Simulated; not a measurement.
# Ba2DySbO6: unfolded bands, part 3 of 3

Wanted: the spectral function A(k,E) of Ba2DySbO6 along the parent's path. Spin–orbit coupling is left out of the bands unless a step names it.

DFT, LDA+U, plane-wave PAW, default files, scalar-relativistic.

So far: Set-up; Unfolding onto the small cell.

In doubt: a part-filled 4f shell, where there is one, can sit in one of many states, so energies may not be the lowest and differences between runs may mislead; derivatives with an open 4f shell can jump between states, which bears on forces and vibrations.

## (2) Unfolding onto the small cell (continued)

The intensity has structure finer than the step of the table below, so its rows give means over 1 eV, whole bins alone (the curve runs from -28.0 to 1.38 eV). Peaks (eV: height): O K -3.8: 27.9, -1.8: 89.3, -0.8: 99.4; O K, E along x -3.8: 27.6, -0.8: 98.4; O K, E along y -3.8: 28.0, -1.8: 89.1, -0.8: 99.9; O K, E along z -3.8: 28.0, -1.8: 89.1, -0.8: 99.9.

Shapes are the site's partial DOS without matrix elements, which overweights lines from ligand s bands. Table of intensity by emission energy less the core level's binding energy, zero at the valence-band maximum; means over each step; values in % of the unpolarised maximum:

| emission energy less the core level's binding energy (eV) | O K | O K, E along x | O K, E along y | O K, E along z |
| --- | --- | --- | --- | --- |
| -27 | 0.122 | 0.122 | 0.122 | 0.122 |
| -26 | 0.0730 | 0.0730 | 0.0730 | 0.0730 |
| -25 | 0.123 | 0.123 | 0.123 | 0.123 |
| -24 | 0.0594 | 0.0592 | 0.0595 | 0.0595 |
| -23 | 0.0596 | 0.0589 | 0.0600 | 0.0600 |
| -22 | 0.149 | 0.142 | 0.152 | 0.152 |
| -21 | 0.340 | 0.343 | 0.338 | 0.338 |
| -20 | 0.383 | 0.383 | 0.382 | 0.382 |
| -19 | 0.176 | 0.179 | 0.175 | 0.175 |
| -18 | 0.355 | 0.356 | 0.355 | 0.355 |
| -17 | 0.475 | 0.476 | 0.474 | 0.474 |
| -16 | 0.436 | 0.438 | 0.436 | 0.436 |
| -15 | 0.240 | 0.242 | 0.240 | 0.240 |
| -14 | 0.121 | 0.121 | 0.121 | 0.121 |
| -13 | 0.125 | 0.125 | 0.125 | 0.125 |
| -12 | 0.188 | 0.188 | 0.188 | 0.188 |
| -11 | 0.841 | 0.841 | 0.841 | 0.841 |
| -10 | 1.67 | 1.67 | 1.67 | 1.67 |
| -9 | 0.479 | 0.479 | 0.480 | 0.480 |
| -8 | 2.01 | 2.00 | 2.01 | 2.01 |
| -7 | 5.15 | 5.13 | 5.15 | 5.15 |
| -6 | 1.66 | 1.64 | 1.67 | 1.67 |
| -5 | 6.36 | 6.44 | 6.32 | 6.32 |
| -4 | 24.8 | 24.6 | 25.0 | 25.0 |
| -3 | 16.3 | 16.4 | 16.3 | 16.3 |
| -2 | 65.4 | 65.7 | 65.3 | 65.3 |
| -1 | 85.6 | 85.4 | 85.6 | 85.6 |
| 0 | 32.7 | 32.7 | 32.7 | 32.7 |

Shapes are the site's partial DOS without matrix elements, which overweights lines from ligand s bands. Emission peaks, by row:

| line | energy (eV) | height (%) |
| --- | --- | --- |
| O K | -7.299 | 9.013 |
| O K | -3.799 | 27.88 |
| O K | -1.849 | 89.46 |
| O K | -0.8489 | 100 |
| O K, E along x | -7.299 | 8.993 |
| O K, E along x | -3.849 | 27.61 |
| O K, E along x | -1.849 | 89.85 |
| O K, E along x | -0.8489 | 98.96 |
| O K, E along y | -7.299 | 9.023 |
| O K, E along y | -3.799 | 28.05 |
| O K, E along y | -1.849 | 89.26 |
| O K, E along y | -0.8489 | 100.5 |
| O K, E along z | -7.299 | 9.023 |
| O K, E along z | -3.799 | 28.05 |
| O K, E along z | -1.849 | 89.26 |
| O K, E along z | -0.8489 | 100.5 |

The spectra weight each projected shell by its atomic cross section (Dirac–Hartree–Slater) and angular factor, for unpolarised light with the analyser at 54.7° from the beam. Broadening, on top of any smearing of the DOS itself: a Gaussian of 0.2 eV and a Lorentzian of 0.1 eV plus 0.03 times the binding energy (full widths), Fermi edge at 20 K. Curves are cut 10 eV under the photon energy, above any shell that the free atom's threshold puts out of reach, or at the lower edge of the window: 9.2 eV at 21.2 eV, 26.6 eV at 40.8 eV, 28 eV at 900 eV, 28 eV at 1486.7 eV and 28 eV at 5414.7 eV. A star in tables and legends marks shells that hold the states left over by the projection (0.9 % of the filled ones), a stand-in for orbitals that the files don't project on. Dipole terms alone, which is rough above 3 keV; no background, satellites or final-state effects.

How the area divides among the shells (%):

| shell | 21.2 eV | 40.8 eV | 900 eV | 1486.7 eV | 5414.7 eV |
| --- | --- | --- | --- | --- | --- |
| Dy 5p | 0.0 | 9.1 | 5.5 | 9.2 | 22.5 |
| Dy 5d | 3.8 | 1.6 | 0.8 | 1.1 | 1.1 |
| Dy 4f | 1.4 | 5.2 | 41.7 | 29.4 | 6.2 |
| Ba 5s | 0.0 | 0.2 | 3.1 | 4.8 | 12.8 |
| Ba 5p | 0.0 | 7.1 | 9.5 | 14.7 | 29.4 |
| Sb 5s | 0.0 | 0.1 | 0.5 | 0.7 | 1.8 |
| Sb 5p | 1.1 | 0.3 | 0.6 | 0.9 | 1.6 |
| Sb 4d | 0.0 | 0.0 | 25.6 | 27.5 | 16.1 |
| O 2s | 0.0 | 5.9 | 9.3 | 9.2 | 7.1 |
| O 2p | 91.3 | 70.1 | 3.0 | 1.8 | 0.4 |
| Ba 5d* | 2.2 | 0.4 | 0.3 | 0.4 | 0.3 |

At this level the gap is 3.84 eV on the path.

## (3) Summary of results

| Property | Result |
| --- | --- |
| least gap of the main run, on its meshes and path | 3.84 eV |
| valence top among the solved points | 0.00 eV, weight 0.95 at (0.50, 0.50, 0.50) of the small cell's zone |
| conduction bottom among the solved points | 3.84 eV, weight 0.61 at (0.00, 0.00, 0.00) of the small cell's zone |
| weight of the stored levels near the edges (6 eV each way at most) held by levels of under half a state | 14 %, in 7.2 levels a point |
| strongest listed peak within 13 eV of the zero, at 1486.7 eV | 5.6 eV binding, mostly Dy 4f |
| strongest listed peak within 13 eV of the zero, at 21.2 eV | 0.8 eV binding, mostly O 2p |
| Dy 4f centre of the filled part | -4.48 eV (9.1 states an atom) |

What this shows: In Ba2DySbO6, 41 % of the unfolded weight of the stored levels near the edges (6 eV each way at most) lies in levels of weight 0.8 or more, which follow one band of the small cell, and 14 % in levels under 0.5 (counting the strongest levels, 40 or so a point); close or degenerate levels can share a band's weight without a visible splitting, and the cell has a gap of 3.84 eV. At 21.2 eV the valence spectrum has its highest listed peaks within 8.75 eV at 0.8 eV (O 2p), 1.8 eV (O 2p) and 3.8 eV (O 2p). At 1486.7 eV the valence spectrum has its highest listed peaks within 13 eV at 1.9 eV (Dy 4f), 4.6 eV (Dy 4f), 5.6 eV (Dy 4f) and 10.2 eV (Ba 5p). The shell named is the one with most of the intensity, cross sections included, not always the one with most states there. In the main run, from 1486.7 eV towards hard X-rays the Ba 5s share grows by 8 points, as its cross section falls more slowly with photon energy than those of the shells it gains on. The state is magnetic, reached from one typed start; no other magnetic start was tried. Band theory can't give the multiplets or the screened and unscreened peaks that open f shells show in photoemission, so the f part is a rough guide. Spin–orbit coupling is left out, which matters for the heavy atoms here. Semilocal Kohn–Sham gaps are too small. The cell isn't relaxed at this level (forces up to 0.44 eV/Å). The small cell is a construct: the lattice that results if the sites told apart by the superstructure are taken as alike. No such crystal need exist. Point labels of the unfolded spectra are those of the small cell's ideal zone; band tables of other cells use their own zones, and a strained cell shifts the points a little. In an ordered cell, fractional weights come from the new period, which folds the small cell's bands onto each other and mixes them.

Cost of the run (SCF, states at listed k-points, bands and DOS, LDA+U, spin-polarised, Ba2DySbO6, 10 atoms, k-mesh 6×6×6, cutoff 420 eV, dense mesh 8×8×8): 2.2 min of wall time on 4 threads of Intel Xeon Platinum 8259CL at 2.50GHz (Skylake/Cascade Lake), shared host.

[Hosts, paths, dates, database ids (printed as entryN), source tags and the programs' standing remarks are cut or masked in the printed files.]

[Maps of the electrostatic potential energy from the program leave out the sawtooth potential of an applied field or a dipole correction, so their vacuum need not be flat; work functions include it.]
